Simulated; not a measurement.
# SiC (P6_3mc): B_Si, q = 0, part 2 of 2

How does the lattice of SiC (P6_3mc) respond to B_Si at charge 0, and which states lie at the filling edge? The model is a cell of 108 host atoms with 1 Si taken out and 1 B put in.

Plane-wave PAW DFT, r2SCAN; relaxation and single points of a defect supercell.

So far: The structure; Relaxation, r2SCAN.

## Step 3: Levels and charges at this geometry

Level of this step: plane-wave PAW DFT, r2SCAN; single point of a neutral defect supercell on the structure relaxed with r2SCAN; PAW set soft_1.

Defect states can disperse in a cell of this size, so the energy is taken again at a 2×2×2 shifted mesh, on the relaxed structure. This run also reports how far each state near the gap is spread, and the spin density at the nuclei.

The sampling is now a 2×2×2 shifted mesh.

q0_M1.point/input.yaml reads:

```yaml
crystal:
  checkpoint: "../q0_M1.relax.run"
  host: checkpoint
basis:
  ecutwfc: 500
  xc_grid: 2
hamiltonian:
  xc: r2scan
  pseudopotentials: { kind: paw, paw: { folder: soft_1 } }
kpoints:
  mp_grid: { grid: [2, 2, 2], shift: [0.5, 0.5, 0.5] }
magnetization:
  spin_polarized: true
  initial_magnetization: 1
  spin_locking: { lock_magnetization: hard }
scf:
  occupations: { method: fermi_dirac, width: 0.01 }
  max_iter: 100
output:
  forces: true
  eigenvalues: true
  charged_corrections:
    epsilon: [7.09, 7.09, 7.35]
    static_epsilon: [10.43, 10.43, 10.95]
    defect_position: [0.666667, 0.666667, 0.499722]
  eigenstates: { localisation: true }
  populations: true
  efg: {}
checkpoint:
  read: "../q0_M1.relax.run"
  write: "../q0_M1.point.run"
  compress: false
  write_wavefunctions: false
  write_every: 100000
```

Launch:

```
dft run input.yaml --threads 4 --pin off --max-ram 15073MiB --backend cpu --events-out ev --progress --plain --runs-dir out
```

Numbers of over 12 decimals in the logs are rounded to 6 here.

The log of the run:

```text
[...]
crystal.checkpoint: the structure is that of <dir>, a `relax` run, at its step 8: its result, under r2scan at a charge of 0 e; 108 atoms read, 0 with a starting moment; crystal.structure_sha256 for this input is
[...]
Crystal: 108 atoms, lattice volume = 1116.095 Å³
Basis set: ecut = 500 eV, 28399 PW (Γ), exchange–correlation on 144×144×240 points (8 copies of the dense FFT grid, shifted against one another)
Bands: 324, of which v1, the nominal top of the filled ones, is band 216 counted from 1 (215 counted from 0)
Symmetry: 1 space group operations
[...]
k-points: 4 of 8 (time reversal used)
[...]
Stability of the state it starts from, as read at its close in the collinear treatment: not read, because the mixer in use, unlike msr1, does not test its closes by its own steps (another_mixer); its run was given moments
Starting moments: Σ|m| = 1 μB on 108 of 108 sites; this step starts from the density that it was given
[...]
SCF iter  11: F=-47646.570142 eV  HF=-47646.570142 eV  |F-HF|=6.35e-9  |Δ(HF+E_count)|=   3.29e-8  Δρ=7.57e-7 (↑7.32e-7 ↓7.57e-7)  dr2=1.83e-8  dr2_τ=1.00e-10  dr2_m=2.75e-10  M=1.000 μB ∫|m|=1.150 μB  ethr=1.90e-11  ⟨swp⟩=3.5  Hψ=6070  notcnv=0
SCF 1 converged in 11 iterations: F = -47646.570142 eV  dr2 = 1.83e-8
[...]
this state was not tested for a lower state beside it, because the mixer in use, unlike msr1, does not test its closes by its own steps (another_mixer; see scf.mixing.algorithm and scf.lower_state_search)
SCF converged after 11 iterations
Magnetization: 1.0000 μB (216.0000 up, 215.0000 down)
Absolute magnetization: 1.1539 μB (∫|ρ↑−ρ↓|, with the PAW one-centre terms)
[...]
Per-site moments (μB) at R_I (Å): [(-1.569124671769573e-5, 0.776810), (0.000912309, 0.776446), (-5.995009014558371e-5, 0.776454), [... 105 left out ...]
Free energy (F): -47646.570142 eV
[...]
Internal energy: -47646.565714 eV  (E = F + TS)
E sigma→0 (E₀):  -47646.567928 eV
Entropy (-TS):   -0.004427 eV (-0.041 meV/atom)
Fermi energy:    9.276950 (↑ 10.621371, ↓ 9.252732) eV
[...]
--- Forces (eV/Å), atoms counted from 1 ---
  atom   1  Si     0.02585736    -0.02070993     0.00879561
  atom   2  Si     0.05794589    -0.03376239    -0.02138362
  [... 47 atoms left out ...]
  atom  50  Si     0.14204563     0.01961829     0.02642908
  atom  51  Si    -0.07655724     0.03922603    -0.03612975
  [... 7 atoms left out ...]
  atom  59  C      0.19035207    -0.29806714    -0.01628607
  [... 3 atoms left out ...]
  atom  63  Si    -0.10836111     0.07196444    -0.10444368
  [... 7 atoms left out ...]
  atom  71  C      0.27597790    -0.17969904    -0.06606803
  [... 17 atoms left out ...]
  atom  89  Si    -0.15188766     0.08409407     0.08114645
  [... 8 atoms left out ...]
  atom  98  Si     0.02140642    -0.14154182    -0.02262598
  [... 2 atoms left out ...]
  atom 101  B     -0.53539913     0.34465547     0.06220047
  [... 2 atoms left out ...]
  atom 104  C      0.04773192    -0.03027124    -0.05236741
  [... 2 atoms left out ...]
  atom 107  C      0.34064556    -0.05990669    -0.00546378
  [... 1 atom left out ...]
  max |Σ_I F_I| component: 6.57e-2 eV/Å
--- PAW observables at the nuclei: V_zz in 10²¹ V/m², potentials from the cell's mean, atoms counted from 1 ---
  [... 98 lines on atoms farther from the defect left out ...]
  atom  50  Si V_zz =    +0.949248   η = 0.9484   by run symmetry: allowed
            electrostatic potential = -1361.445380 V   contact ρ = 12851.059703 e/Å³   contact ρ_s (e/Å³): all electrons -0.056996, valence -0.054972
  atom  51  Si V_zz =    -0.855261   η = 0.8225   by run symmetry: allowed
[...]
atom  59  C  V_zz =    -0.355534   η = 0.4297   by run symmetry: allowed
[...]
atom  63  Si V_zz =    -1.038270   η = 0.9015   by run symmetry: allowed
[...]
atom  71  C  V_zz =    +0.775749   η = 0.4270   by run symmetry: allowed
[...]
atom  89  Si V_zz =    +0.600452   η = 0.2618   by run symmetry: allowed
[...]
atom  98  Si V_zz =    +0.981174   η = 0.8225   by run symmetry: allowed
[...]
atom 101  B  V_zz =    +0.675846   η = 0.1265   by run symmetry: allowed
[...]
atom 104  C  V_zz =    -0.203740   η = 0.9097   by run symmetry: allowed
[...]
atom 107  C  V_zz =    -0.357289   η = 0.5381   by run symmetry: allowed
[...]
--- Band table (eV; the first three rows and the last of 8) ---
[...]
[... further k-points left out ...]
--- Löwdin populations: 108 sites ---
  site symbol       q [e]    m [muB]
     0     Si      2.9334    -0.0016
     1     Si      2.9303    -0.0019
  [... 47 atoms left out ...]
    49     Si      2.9408    -0.0014
    50     Si      2.9575    -0.0047
  [... 7 atoms left out ...]
    58      C      4.7848     0.0632
  [... 3 atoms left out ...]
    62     Si      2.9556    -0.0067
  [... 7 atoms left out ...]
    70      C      4.8006     0.0995
  [... 17 atoms left out ...]
    88     Si      2.9587    -0.0019
  [... 8 atoms left out ...]
    97     Si      2.9408    -0.0013
  [... 2 atoms left out ...]
   100      B      2.9082     0.0052
  [... 2 atoms left out ...]
   103      C      4.8025     0.0583
  [... 2 atoms left out ...]
   106      C      4.7853     0.0644
  [... 1 atom left out ...]
  spilling = 0.010021 (of n_electrons = 431.000000)
```

Wall time 7.1 min (4 threads of Arm Neoverse V2, shared host); peak memory 9.1 GiB.

Under r2SCAN at a 2×2×2 shifted mesh the largest force component on this structure is 0.54 eV/Å, so it isn't at rest in these settings.

States next to the filling edge at the first k-point, on the run's own zero (eigenstates.tsv). The participation number counts the atoms that a state is spread over, of 108; bands count from 0.

```
spin  band  energy (eV)  occupation  participation  largest share on  share
down   209        8.613        1.00           64.3              C104   0.04
down   210        8.666        1.00           58.3               C59   0.04
down   211        8.760        1.00           65.4               C55   0.03
down   212        8.856        1.00           75.3               C68   0.02
down   213        8.901        1.00           71.4              C107   0.03
down   214        9.041        1.00           63.3              C104   0.04
down   215        9.266        0.21           33.5               C71   0.11
down   216       12.171        0.00           85.9              Si28   0.02
down   217       12.187        0.00           93.1              Si76   0.02
down   218       12.467        0.00           91.4               Si3   0.02
down   219       12.494        0.00           82.4              Si75   0.02
  up   210        8.621        1.00           62.3               C59   0.04
  up   211        8.736        1.00           65.5               C55   0.03
  up   212        8.829        1.00           75.3               C68   0.02
  up   213        8.877        1.00           71.4              C107   0.03
  up   214        9.012        1.00           62.1               C71   0.04
  up   215        9.175        1.00           44.3               C71   0.08
  up   216       12.164        0.00           86.8              Si28   0.02
  up   217       12.179        0.00           93.6              Si76   0.02
  up   218       12.458        0.00           92.0               Si3   0.02
  up   219       12.484        0.00           83.1              Si75   0.02
  up   220       12.750        0.00          102.0               Si4   0.01
```

Valence electrons by atom (Löwdin), nearest atoms first, with the excess over far atoms of the same element, which can also hold differences between inequivalent host sites (the log counts sites from 0):

```
atom  distance from the centre (Å)  electrons  excess
B101                          0.06      2.908       -
 C59                          1.75      4.785  -0.188
C107                          1.76      4.785  -0.188
C104                          1.77      4.803  -0.171
 C71                          1.81      4.801  -0.172
Si50                          3.03      2.941  -0.003
Si98                          3.03      2.941  -0.003
Si63                          3.04      2.956   0.012
```

The largest moments in the atoms' spheres: C71 0.06, C107 0.04, C59 0.04, C104 0.03, C35 0.02, C47 0.02 μB.

Isotropic hyperfine couplings from the contact spin densities (Fermi contact term with core polarisation, no dipolar part), the largest:

```
atom  isotope  distance from the centre (Å)  contact spin density (e/Å³)  A (MHz)
 C71      13C                          1.81                        0.102     17.0
B101      11B                          0.06                      -0.0575    -12.2
Si65     29Si                          3.05                      -0.0905     11.9
Si77     29Si                          3.06                      -0.0902     11.9
Si63     29Si                          3.04                      -0.0771     10.2
 Si5     29Si                          3.04                      -0.0759     10.0
Si53     29Si                          3.04                      -0.0752      9.9
C107      13C                          1.76                       0.0543      9.0
 C59      13C                          1.75                       0.0521      8.7
C104      13C                          1.77                       0.0506      8.4
```

From the caveats of place-levels on the r2SCAN run of this state at a 2×2×2 shifted mesh, each cut to its opening words:

- charge 0 (1 μB): its moments are held at its close (magnetization.spin_locking), by a field of 0.019 eV a Bohr magneton, and its energy and levels are of the state that this [...]
- charge 0 (1 μB): flagged: stability check not made

## Step 4: Summary of results

| Quantity | Value |
| --- | --- |
| charge | 0 |
| total moment | 1.00 μB, locked in the input |
| energy gained in the first finished relaxation of this state as set up | 3.86 eV, from the randomly displaced start |
| largest displacement from the ideal sites | 0.13 Å |
| neighbours of B101 | C 1.73, C 1.74, C 1.75, C 1.87, Si 2.99, Si 2.99, Si 3.00, Si 3.00, Si 3.04, Si 3.04, Si 3.04, Si 3.05 Å |
| move of B101 off its site | 0.06 Å |
| states at the filling edge | filled in part |
| largest moment in an atom's sphere | 0.06 μB on C71 |

At charge 0 the cell relaxes by 3.86 eV from its start (a figure that depends in part on that start) in its first finished relaxation; after the last one (r2SCAN) atoms stand up to 0.13 Å from the ideal sites. place-levels (r2SCAN) holds charge 0 at 1 μB, and puts (+1/0) at 0.00 eV (with band filling) and (0/−1) at 0.07 eV above the valence top, with a gap of 2.37 eV. The energy fell by 3.864 eV from the randomly displaced start; against the sites as typed, C59 ends farthest off, by 0.13 Å, once the mean shift is taken out. Under r2SCAN at a 2×2×2 shifted mesh, some levels at the filling edge are filled in part, under a smearing of 0.01 eV. Limits: r2SCAN makes the gap too small and tends to spread out bound carriers; force components of up to 0.54 eV/Å remain in a run at the final settings.

[Logs are printed without paths, hosts, clocks, repeated set-up lines and the standing remarks that a program may print on its own settings, such as how far it seeks lower states.]

[Hosts, paths, dates, database ids (printed as entryN), source tags and the programs' standing remarks are cut or masked in the printed files.]

[A defect's name tells the site on which it was built; relaxed atoms can leave that site.]

[For some hosts the program warned that the k-mesh of the response run may be too coarse for force constants and the static dielectric constant; such warnings are not shown here.]
